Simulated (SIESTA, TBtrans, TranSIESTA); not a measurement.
# Transport through 1,9-nonanediamine between adatoms on two Au(111) faces, 3 x 3 cell (partly relaxed at zero bias, lead layers held), part 2 of 2

The experiment to be met: conductance 6.2e-6 G₀ at 300 K (scanning-tunnelling-microscope break junction, peak of the conductance histogram; Amine-Linked Single Molecule Circuits: Systematic Trends Across Molecular Families (2008), arxiv:0803.0582). Aim: how much does the transmission of 1,9-nonanediamine between adatoms on two Au(111) faces, 3 x 3 cell (partly relaxed at zero bias, lead layers held) hang on the level of theory, and what does each level cost? The current runs along the third cell vector; the first and last atoms are layers of the leads.

SIESTA 5.4.2, TBtrans 5.4.2 and TranSIESTA 5.4.2; PBE, numerical atomic orbitals (DZP, SZP on the leads), PseudoDojo norm-conserving files converted to PSML; other levels are named step by step (the session's first sound run).

So far, transmission at the Fermi level: step 5 (transmission at zero bias, 107 atoms, case PBE, DZP, SZP on …) 8.4e-6. Also open channels of the lead: step 5 7.69.

**6. Self-consistent junction, 0 V, 43 atoms**

This step: PBE, numerical atomic orbitals (DZP), PseudoDojo norm-conserving files converted to PSML; open system by non-equilibrium Green functions (TranSIESTA 5.4.2).

System of this step: 1,9-nonanediamine between two Au chains. The cell holds 43 atoms: 10 Au, 22 H, 2 N and 9 C. Its edges and angles: a = 12.491 Å, b = 10.471 Å, c = 38.503 Å, α = 90.0°, β = 90.0°, γ = 90.0°. Regions: left electrode layer, 3 atoms (3 Au); scattering region, 37 atoms (4 Au, 22 H, 2 N and 9 C); right electrode layer, 3 atoms (3 Au). Vacuum lies along a and b. The structure's axis is c.

Changed here: leads gold chains, as built. Chains are far cheaper leads than surfaces, but their narrow bands differ. The electrode was run again at this level first.

The input, DEV.fdf:

```
SystemLabel DEV
NumberOfAtoms 43
NumberOfSpecies 4
%block ChemicalSpeciesLabel
  1 79 Au
  2 1 H
  3 7 N
  4 6 C
%endblock ChemicalSpeciesLabel
LatticeConstant 1.0 Ang
%block LatticeVectors
  12.490938 0.000000 0.000000
  0.000000 10.471244 0.000000
  0.000000 0.000000 38.502759
%endblock LatticeVectors
AtomicCoordinatesFormat Ang
%block AtomicCoordinatesAndAtomicSpecies
  6.245469 5.235622 1.300000 1
  6.245469 5.235622 3.900000 1
  6.245469 5.235622 6.500000 1
  6.245469 5.235622 9.100000 1
  6.245469 5.235622 11.700000 1
  8.426673 4.416109 11.885268 2
  7.550240 3.250000 12.614304 2
  7.738218 4.251735 12.618568 3
  8.529255 5.711858 13.886588 2
  8.301061 4.640827 13.906098 4
  9.240938 4.102076 14.069175 2
  6.371003 4.867032 14.852574 2
  7.313672 4.334207 15.030806 4
  7.081305 3.261731 15.040286 2
  8.112718 5.815658 16.385549 2
  7.880872 4.743630 16.391742 4
  8.821934 4.210130 16.572885 2
  5.953106 4.973114 17.339086 2
  6.894118 4.439591 17.520309 4
  6.662098 3.367623 17.526580 2
  7.693916 5.920721 18.874192 2
  7.461240 4.848893 18.880627 4
  8.401875 4.314823 19.062189 2
  5.533478 5.080183 19.827461 2
  6.473967 4.545829 20.008942 4
  6.240995 3.474067 20.015194 2
  7.274615 6.026390 21.362971 2
  7.041214 4.954703 21.369379 4
  7.981446 4.419903 21.550995 2
  5.113369 5.187308 22.313891 2
  6.053522 4.652313 22.498247 4
  5.819625 3.580222 22.501351 2
  6.624294 5.061446 23.855748 4
  6.853884 6.132444 23.863774 2
  7.559492 4.525711 24.051214 2
  4.803413 5.260906 24.754233 2
  5.452150 3.778877 24.925458 2
  5.680783 4.772369 24.930160 3
  6.245469 5.235622 26.802759 1
  6.245469 5.235622 29.402759 1
  6.245469 5.235622 32.002759 1
  6.245469 5.235622 34.602759 1
  6.245469 5.235622 37.202759 1
%endblock AtomicCoordinatesAndAtomicSpecies
XC.Functional GGA
XC.Authors PBE
PAO.BasisSize DZP
PAO.EnergyShift 0.01 Ry
PAO.SplitNorm 0.15
Mesh.Cutoff 300 Ry
ElectronicTemperature 300 K
Spin non-polarized
MaxSCFIterations 200
SCF.MustConverge true
SCF.DM.Tolerance 0.002
SCF.H.Tolerance 0.03 eV
TS.SCF.DM.Tolerance 0.0001
TS.SCF.H.Tolerance 2.205e-04 Ry
SCF.Mixer.Method Pulay
SCF.Mixer.Weight 0.1
SCF.Mixer.History 10
WriteMullikenPop 1
%block kgrid.MonkhorstPack
  1 0 0 0.0
  0 1 0 0.0
  0 0 4 0.0
%endblock kgrid.MonkhorstPack
%block TS.Elecs
  Left
  Right
%endblock TS.Elecs
%block TS.Elec.Left
  HS ELEC.TSHS
  DM-init bulk
  chemical-potential Left
  semi-inf-direction -A3
  electrode-position 1
  bulk true
  Eta 0.0001 eV
  Out-of-core true
  tbt.Out-of-core false
%endblock TS.Elec.Left
%block TS.Elec.Right
  HS ELEC.TSHS
  DM-init bulk
  chemical-potential Right
  semi-inf-direction +A3
  electrode-position end -1
  bulk true
  Eta 0.0001 eV
  Out-of-core true
  tbt.Out-of-core false
%endblock TS.Elec.Right
%block TS.ChemPots
  Left
  Right
%endblock TS.ChemPots
%block TS.ChemPot.Left
  mu V/2
  contour.eq
    begin
      C-Left
      T-Left
    end
%endblock TS.ChemPot.Left
%block TS.Contour.C-Left
  part circle
  from -130.0 eV + V/2 to -10 kT + V/2
  points 40
  method g-legendre
%endblock TS.Contour.C-Left
%block TS.Contour.T-Left
  part tail
  from prev to inf
  points 10
  method g-fermi
%endblock TS.Contour.T-Left
%block TS.ChemPot.Right
  mu -V/2
  contour.eq
    begin
      C-Right
      T-Right
    end
%endblock TS.ChemPot.Right
%block TS.Contour.C-Right
  part circle
  from -130.0 eV - V/2 to -10 kT - V/2
  points 40
  method g-legendre
%endblock TS.Contour.C-Right
%block TS.Contour.T-Right
  part tail
  from prev to inf
  points 10
  method g-fermi
%endblock TS.Contour.T-Right
TS.Elecs.Neglect.Principal true
TS.Contours.Eq.Pole 2.5 eV
%block TS.Contours.nEq
  neq
%endblock TS.Contours.nEq
%block TS.Contour.nEq.neq
  part line
  from -|V|/2 - 5 kT to |V|/2 + 5 kT
  delta 0.02 eV
  method mid-rule
%endblock TS.Contour.nEq.neq
SaveElectrostaticPotential true
DM.UseSaveDM true
SolutionMethod transiesta
TS.Voltage 0 eV
TS.SCF.dQ.Converge false
TS.Contours.nEq.Eta 0.005 eV
```

Run with:

```console
OMP_NUM_THREADS=1 mpirun -n 8 siesta DEV.fdf > chain.scf0.out
```

Run time: 24 s. Hardware: 8 MPI ranks of Arm Neoverse V2, shared host; peak memory 2.4 GiB.

The run finished with changed settings (leads = "gold chains, as built"); it serves as a test.

The cycle met its tolerances with 0.31 electrons missing, so this case is not a sound solution and its transmission is not used. The charge balance is the check that shows it.

**7. Transmission at zero bias, 43 atoms**

This step: PBE, numerical atomic orbitals (DZP), PseudoDojo norm-conserving files converted to PSML; open system by non-equilibrium Green functions (TBtrans 5.4.2).

The input, TBT.fdf:

```
TS.Voltage 0 eV
%block TBT.k
  1 0 0 0.0
  0 1 0 0.0
  0 0 1 0.0
%endblock TBT.k
%block TBT.Contour.line
  from -2.0125 eV to 2.0125 eV
  delta 0.025 eV
  method mid-rule
%endblock TBT.Contour.line
TBT.T.Bulk true
TBT.DOS.Gf true
TBT.T.Eig 3
TBT.Elecs.Eta 0.0001 eV
TBT.DOS.A true
TBT.Current.Orb true
%include DEV.fdf
```

Run with:

```console
OMP_NUM_THREADS=1 mpirun -n 8 tbtrans TBT.fdf > chain.tbt0.out
```

The job ended after 1.4 s (8 MPI ranks; peak memory 0.27 GiB).

The run finished with changed settings (leads = "gold chains, as built"); it serves as a test.

The cycle met its tolerances with 0.31 electrons missing, so this case is not a sound solution and its transmission is not used. The charge balance is the check that shows it.

**8. The junction at zero bias, 107 atoms, case basis SZ, basis lead SZ**

This step: PBE, numerical atomic orbitals (SZ, SZ on the leads), PseudoDojo norm-conserving files converted to PSML; periodic run of the junction (SIESTA 5.4.2).

System of this step: 1,9-nonanediamine between adatoms on two Au(111) faces, 3 x 3 cell as built, then partly relaxed. The cell holds 107 atoms: 74 Au, 22 H, 2 N and 9 C. Cell: a = 8.846 Å, b = 8.846 Å, c = 36.289 Å, α = 90.0°, β = 90.0°, γ = 60.0°. Regions: left electrode layer, 27 atoms (27 Au); scattering region, 53 atoms (20 Au, 22 H, 2 N and 9 C); right electrode layer, 27 atoms (27 Au). The structure's axis is c.

Changed here: basis SZ, basis lead SZ. A smaller basis is cheaper as a rule and a larger one more complete; the conductance shows what that is worth. The electrode was run again at this level first.

The input, DEV.fdf:

```
SystemLabel DEV
NumberOfAtoms 107
NumberOfSpecies 4
%block ChemicalSpeciesLabel
  1 79 Au
  2 1 H
  3 7 N
  4 6 C
%endblock ChemicalSpeciesLabel
LatticeConstant 1.0 Ang
%block LatticeVectors
  8.845906 0.000000 0.000000
  4.422953 7.660779 0.000000
  0.000000 0.000000 36.289205
%endblock LatticeVectors
AtomicCoordinatesFormat Ang
%block AtomicCoordinatesAndAtomicSpecies
  0.000000 0.000000 1.203775 1
  1.474318 2.553593 1.203775 1
  2.948635 5.107186 1.203775 1
  2.948635 0.000000 1.203775 1
  4.422953 2.553593 1.203775 1
  5.897271 5.107186 1.203775 1
  5.897271 0.000000 1.203775 1
  7.371588 2.553593 1.203775 1
  8.845906 5.107186 1.203775 1
  1.474318 0.851198 3.611326 1
  2.948635 3.404791 3.611326 1
  4.422953 5.958384 3.611326 1
  4.422953 0.851198 3.611326 1
  5.897271 3.404791 3.611326 1
  7.371588 5.958384 3.611326 1
  7.371588 0.851198 3.611326 1
  8.845906 3.404791 3.611326 1
  10.320223 5.958384 3.611326 1
  2.948635 1.702395 6.018877 1
  4.422953 4.255988 6.018877 1
  5.897271 6.809581 6.018877 1
  5.897271 1.702395 6.018877 1
  7.371588 4.255988 6.018877 1
  8.845906 6.809581 6.018877 1
  8.845906 1.702395 6.018877 1
  10.320223 4.255988 6.018877 1
  11.794541 6.809581 6.018877 1
  4.326565 2.380602 8.168074 1
  6.712777 3.257223 7.605425 2
  6.954916 1.712927 8.193015 2
[... 71 atom lines left out ...]
  5.897271 1.702395 35.085429 1
  7.371588 4.255988 35.085429 1
  8.845906 6.809581 35.085429 1
  8.845906 1.702395 35.085429 1
  10.320223 4.255988 35.085429 1
  11.794541 6.809581 35.085429 1
%endblock AtomicCoordinatesAndAtomicSpecies
XC.Functional GGA
XC.Authors PBE
PAO.BasisSize SZ
PAO.EnergyShift 0.01 Ry
PAO.SplitNorm 0.15
Mesh.Cutoff 250 Ry
ElectronicTemperature 300 K
Spin non-polarized
MaxSCFIterations 200
SCF.MustConverge true
SCF.DM.Tolerance 0.0001
SCF.H.Tolerance 0.001 eV
SCF.Mixer.Method Pulay
SCF.Mixer.Weight 0.05
SCF.Mixer.History 10
WriteMullikenPop 1
%block PAO.BasisSizes
  Au SZ
%endblock PAO.BasisSizes
%block kgrid.MonkhorstPack
  3 0 0 0.0
  0 3 0 0.0
  0 0 1 0.0
%endblock kgrid.MonkhorstPack
%block TS.Elecs
  Left
  Right
%endblock TS.Elecs
%block TS.Elec.Left
  HS ELEC.TSHS
  chemical-potential Left
  semi-inf-direction -A3
  electrode-position 1
  bulk false
  Eta 0.0001 eV
  Out-of-core true
  tbt.Out-of-core false
%endblock TS.Elec.Left
%block TS.Elec.Right
  HS ELEC.TSHS
  chemical-potential Right
  semi-inf-direction +A3
  electrode-position end -1
  bulk false
  Eta 0.0001 eV
  Out-of-core true
  tbt.Out-of-core false
%endblock TS.Elec.Right
%block TS.ChemPots
  Left
  Right
%endblock TS.ChemPots
%block TS.ChemPot.Left
  mu V/2
  contour.eq
    begin
      C-Left
      T-Left
    end
%endblock TS.ChemPot.Left
%block TS.Contour.C-Left
  part circle
  from -130.0 eV + V/2 to -10 kT + V/2
  points 40
  method g-legendre
%endblock TS.Contour.C-Left
%block TS.Contour.T-Left
  part tail
  from prev to inf
  points 10
  method g-fermi
%endblock TS.Contour.T-Left
%block TS.ChemPot.Right
  mu -V/2
  contour.eq
    begin
      C-Right
      T-Right
    end
%endblock TS.ChemPot.Right
%block TS.Contour.C-Right
  part circle
  from -130.0 eV - V/2 to -10 kT - V/2
  points 40
  method g-legendre
%endblock TS.Contour.C-Right
%block TS.Contour.T-Right
  part tail
  from prev to inf
  points 10
  method g-fermi
%endblock TS.Contour.T-Right
TS.Elecs.Neglect.Principal true
TS.Contours.Eq.Pole 2.5 eV
%block TS.Contours.nEq
  neq
%endblock TS.Contours.nEq
%block TS.Contour.nEq.neq
  part line
  from -|V|/2 - 5 kT to |V|/2 + 5 kT
  delta 0.02 eV
  method mid-rule
%endblock TS.Contour.nEq.neq
SaveElectrostaticPotential true
DM.UseSaveDM true
SolutionMethod diagon
TS.HS.Save true
```

Run with:

```console
OMP_NUM_THREADS=1 mpirun -n 8 siesta DEV.fdf > sz.scf0.out
```

It took 56 s on 8 MPI ranks; peak memory 1.8 GiB.

The largest force on an atom between the electrode layers is 3.4 eV/Å.

**9. T(E) at 0 V, 107 atoms, case basis SZ, basis lead SZ**

This step: PBE, numerical atomic orbitals (SZ, SZ on the leads), PseudoDojo norm-conserving files converted to PSML; Hamiltonian of the periodic cell between leads' self-energies (TBtrans 5.4.2).

The input, TBT.fdf:

```
TS.Voltage 0 eV
TBT.HS DEV.TSHS
%block TBT.k
  4 0 0 0.0
  0 4 0 0.0
  0 0 1 0.0
%endblock TBT.k
%block TBT.Contour.line
  from -0.62 eV to 0.62 eV
  delta 0.04 eV
  method mid-rule
%endblock TBT.Contour.line
TBT.T.Bulk true
TBT.DOS.Gf true
TBT.T.Eig 3
TBT.Elecs.Eta 0.0001 eV
%include DEV.fdf
```

Run with:

```console
OMP_NUM_THREADS=1 mpirun -n 8 tbtrans TBT.fdf > sz.tbt0.out
```

Elapsed: 83 s, on 8 MPI ranks; peak memory 0.56 GiB.

One spin. Transmission against energy, zero at the Fermi level:

energy (eV), transmission and a bar:
```
   -0.600    0.00003 
   -0.560    0.00003 
   -0.480    0.00004 
   -0.440    0.00004 #
   -0.360    0.00005 #
   -0.320    0.00005 #
   -0.240    0.00006 ##
   -0.200    0.00007 ##
   -0.160    0.00008 ##
   -0.080    0.00009 ###
   -0.040    0.00010 ###
    0.000    0.00011 ####
    0.040    0.00012 ####
    0.080    0.00013 #####
    0.160    0.00016 #######
    0.200    0.00018 #######
    0.240    0.00020 ########
    0.320    0.00025 ###########
    0.360    0.00028 #############
    0.440    0.00036 #################
    0.480    0.00041 ###################
    0.560    0.00054 ##########################
    0.600    0.00063 ##############################
```

The conductance is 1.1e-4 G0, 13 times that of the case PBE, DZP, SZP on leads, periodic. At the Fermi level one eigenchannel carries it, with T = 1.1e-4 (means over the transverse mesh). The thermopower is negative, since T(E) rises through the Fermi level. By hand: Mott's formula S = −(π²k²T/3e) d ln T/dE has the factor 7.33 µV/K × eV at 300 K; T(−0.05 eV) = 9.69e-5 and T(+0.05 eV) = 1.23e-4 give a slope of 2.35 per eV and S ≈ -17.2 µV/K, against -17.3 from the full integral.

**10. Self-consistent junction, 0 V, 107 atoms, case functional LDA**

This step: LDA, numerical atomic orbitals (DZP, SZP on the leads), PseudoDojo norm-conserving files converted to PSML; periodic run of the junction (SIESTA 5.4.2).

Changed here: functional LDA. The functional moves the levels of the channel against the Fermi level. The electrode was run again at this level first.

DEV.fdf, as its differences from that of step 8:

```diff
@@ -55,5 +55,5 @@
 %endblock AtomicCoordinatesAndAtomicSpecies
-XC.Functional GGA
-XC.Authors PBE
-PAO.BasisSize SZ
+XC.Functional LDA
+XC.Authors PW92
+PAO.BasisSize DZP
 PAO.EnergyShift 0.01 Ry
@@ -72,3 +72,3 @@
 %block PAO.BasisSizes
-  Au SZ
+  Au SZP
 %endblock PAO.BasisSizes
```

Run with:

```console
OMP_NUM_THREADS=1 mpirun -n 8 siesta DEV.fdf > lda.scf0.out
```

Run time: 2.6 min. Hardware: 8 MPI ranks; peak memory 2.2 GiB.

The largest force on an atom between the electrode layers is 2.0 eV/Å; atoms there that the relaxation held count too.

**11. Transmission at zero bias, 107 atoms, case functional LDA**

This step: LDA, numerical atomic orbitals (DZP, SZP on the leads), PseudoDojo norm-conserving files converted to PSML; Hamiltonian of the periodic cell between leads' self-energies (TBtrans 5.4.2).

TBT.fdf is that of step 9.

Run with:

```console
OMP_NUM_THREADS=1 mpirun -n 8 tbtrans TBT.fdf > lda.tbt0.out
```

Wall time 2.8 min (8 MPI ranks); peak memory 0.8 GiB.

One spin. Transmission against energy, zero at the Fermi level:

| energy (eV) | transmission |
| --- | --- |
| -0.600 | 9.9e-6 |
| -0.560 | 1.0e-5 |
| -0.520 | 1.0e-5 |
| -0.480 | 1.0e-5 |
| -0.440 | 9.7e-6 |
| -0.360 | 9.1e-6 |
| -0.320 | 8.9e-6 |
| -0.240 | 8.6e-6 |
| -0.200 | 8.6e-6 |
| -0.160 | 8.5e-6 |
| -0.080 | 8.5e-6 |
| -0.040 | 8.5e-6 |
| 0.000 | 8.5e-6 |
| 0.040 | 8.5e-6 |
| 0.080 | 1.1e-5 |
| 0.120 | 1.2e-5 |
| 0.160 | 1.2e-5 |
| 0.200 | 1.0e-5 |
| 0.240 | 8.7e-6 |
| 0.320 | 7.1e-6 |
| 0.360 | 6.7e-6 |
| 0.440 | 6.2e-6 |
| 0.480 | 6.1e-6 |
| 0.560 | 5.9e-6 |
| 0.600 | 5.9e-6 |

The conductance is 8.7e-6 G0, 2.1 % over that of the case PBE, DZP, SZP on leads, periodic. At the Fermi level one eigenchannel carries it, with T = 8.5e-6 (means over the transverse mesh).

**12. Levels compared**

This step: transmission of one junction over levels of basis, functional and code, with cost (SIESTA post-processed).

The levels are set side by side. They share one geometry, unless a row names other leads, so they differ by the settings that each row names.

Times from shared hosts; unsound rungs are left out. Ladder, by row:

| level | program | T at E_F, sum over listed spins | conductance (G0) | r.m.s. of T(E) from the first row | core-minutes, all zero-bias steps |
| --- | --- | --- | --- | --- | --- |
| PBE, DZP, SZP on leads, periodic | TBtrans | 8.36e-6 | 8.55e-6 | 0 | 45.74 |
| basis SZ, basis lead SZ | TBtrans | 1.09e-4 | 1.10e-4 | 2.31e-4 | 19.37 |
| functional LDA | TBtrans | 8.47e-6 | 8.73e-6 | 5.14e-7 | 46.98 |

1e-10 stands for smaller values and for energies where a level's lead has no channel. The transmission by energy, zero at the Fermi level:

| energy (eV) | PBE, DZP, SZP on leads, periodic | basis SZ, basis lead SZ | functional LDA |
| --- | --- | --- | --- |
| -0.600 | 8.8e-6 | 3.2e-5 | 9.9e-6 |
| -0.560 | 9.0e-6 | 3.4e-5 | 1.0e-5 |
| -0.520 | 9.3e-6 | 3.7e-5 | 1.0e-5 |
| -0.480 | 9.4e-6 | 4.0e-5 | 1.0e-5 |
| -0.440 | 9.4e-6 | 4.3e-5 | 9.7e-6 |
| -0.400 | 9.1e-6 | 4.7e-5 | 9.4e-6 |
| -0.360 | 8.8e-6 | 5.0e-5 | 9.1e-6 |
| -0.320 | 8.6e-6 | 5.5e-5 | 8.9e-6 |
| -0.280 | 8.4e-6 | 5.9e-5 | 8.7e-6 |
| -0.240 | 8.4e-6 | 6.4e-5 | 8.6e-6 |
| -0.200 | 8.3e-6 | 7.0e-5 | 8.6e-6 |
| -0.160 | 8.3e-6 | 7.6e-5 | 8.5e-6 |
| -0.120 | 8.3e-6 | 8.3e-5 | 8.5e-6 |
| -0.080 | 8.3e-6 | 9.0e-5 | 8.5e-6 |
| -0.040 | 8.3e-6 | 9.9e-5 | 8.5e-6 |
| 0.000 | 8.4e-6 | 1.1e-4 | 8.5e-6 |
| 0.040 | 8.4e-6 | 1.2e-4 | 8.5e-6 |
| 0.080 | 9.9e-6 | 1.3e-4 | 1.1e-5 |
| 0.120 | 1.2e-5 | 1.5e-4 | 1.2e-5 |
| 0.160 | 1.2e-5 | 1.6e-4 | 1.2e-5 |
| 0.200 | 1.1e-5 | 1.8e-4 | 1.0e-5 |
| 0.240 | 9.5e-6 | 2.0e-4 | 8.7e-6 |
| 0.280 | 8.3e-6 | 2.2e-4 | 7.8e-6 |
| 0.320 | 7.5e-6 | 2.5e-4 | 7.1e-6 |
| 0.360 | 7.0e-6 | 2.8e-4 | 6.7e-6 |
| 0.400 | 6.7e-6 | 3.2e-4 | 6.4e-6 |
| 0.440 | 6.5e-6 | 3.6e-4 | 6.2e-6 |
| 0.480 | 6.4e-6 | 4.1e-4 | 6.1e-6 |
| 0.520 | 6.3e-6 | 4.7e-4 | 6.0e-6 |
| 0.560 | 6.3e-6 | 5.4e-4 | 5.9e-6 |
| 0.600 | 6.3e-6 | 6.3e-4 | 5.9e-6 |

**13. Summary of results**

| Property | Result |
| --- | --- |
| conductance, PBE, DZP, SZP on leads, periodic | 8.6e-6 G₀ |
| conductance, basis SZ, basis lead SZ | 1.1e-4 G₀ |
| conductance, functional LDA | 8.7e-6 G₀ |
| largest force component left on a free atom in the relaxation shown, at its settings | 0.110 eV/Å |
| conductance, measured | 6.20e-6 G₀ at 300 K (measured, scanning-tunnelling-microscope break junction, peak of the conductance histogram; Amine-Linked Single Molecule Circuits: Systematic Trends Across Molecular Families (2008), arxiv:0803.0582) |

In words: The conductance is 8.6e-6 G0 by PBE, DZP, SZP on leads, periodic and spans 8.6e-6 (PBE, DZP, SZP on leads, periodic) to 1.1e-4 G0 (basis SZ, basis lead SZ) over the 3 levels of the ladder counted here; side tests aren't counted. So the choice decides the result. Among rungs that give a conductance the cost spans 19 to 47 core-minutes on shared hosts, where costs within about 30 % count as alike and the number of cycles enters too; among the ladder's rungs the cheapest within 10 % of the conductance by PBE, DZP, SZP on leads, periodic is PBE, DZP, SZP on leads, periodic or functional LDA, a match at the Fermi level that need not hold over the whole curve. The measured conductance is 6.2e-6 G0, the most frequent value of many break-junction traces. The first level gives 1.4 times that; PBE, DZP, SZP on leads, periodic comes nearest (1.4 times) and basis SZ, basis lead SZ is farthest (18 times). One computed geometry stands for the whole ensemble, so nearness can be by chance. The relaxation did not reach its force limit, so the geometry of all these runs is only partly relaxed. Semilocal functionals misplace molecular levels, as a rule towards the Fermi level. The lower face lies in the electrode layer itself, so the junction's own Hamiltonian is kept there and the leads enter by their self-energies alone. In the case functional LDA T(E) doesn't run one way near the Fermi level; it lies from 8.5e-6 to 1.1e-5 within 0.08 eV. The transverse mesh and the energy step were not refined, so the conductance is not shown to be converged. Spin-orbit coupling is left out. Of the session's 14 records, 3 are not shown: repeated electrode runs and relaxations, cycles of the same form as earlier ones, some side tests of settings, or summaries that rest on unsound runs.

[Logs are printed without paths, hosts, clocks, repeated set-up lines and the standing remarks that a program may print on its own settings, such as how far it seeks lower states.]

[Hosts, paths, dates, database ids (printed as entryN), source tags and the programs' standing remarks are cut or masked in the printed files.]
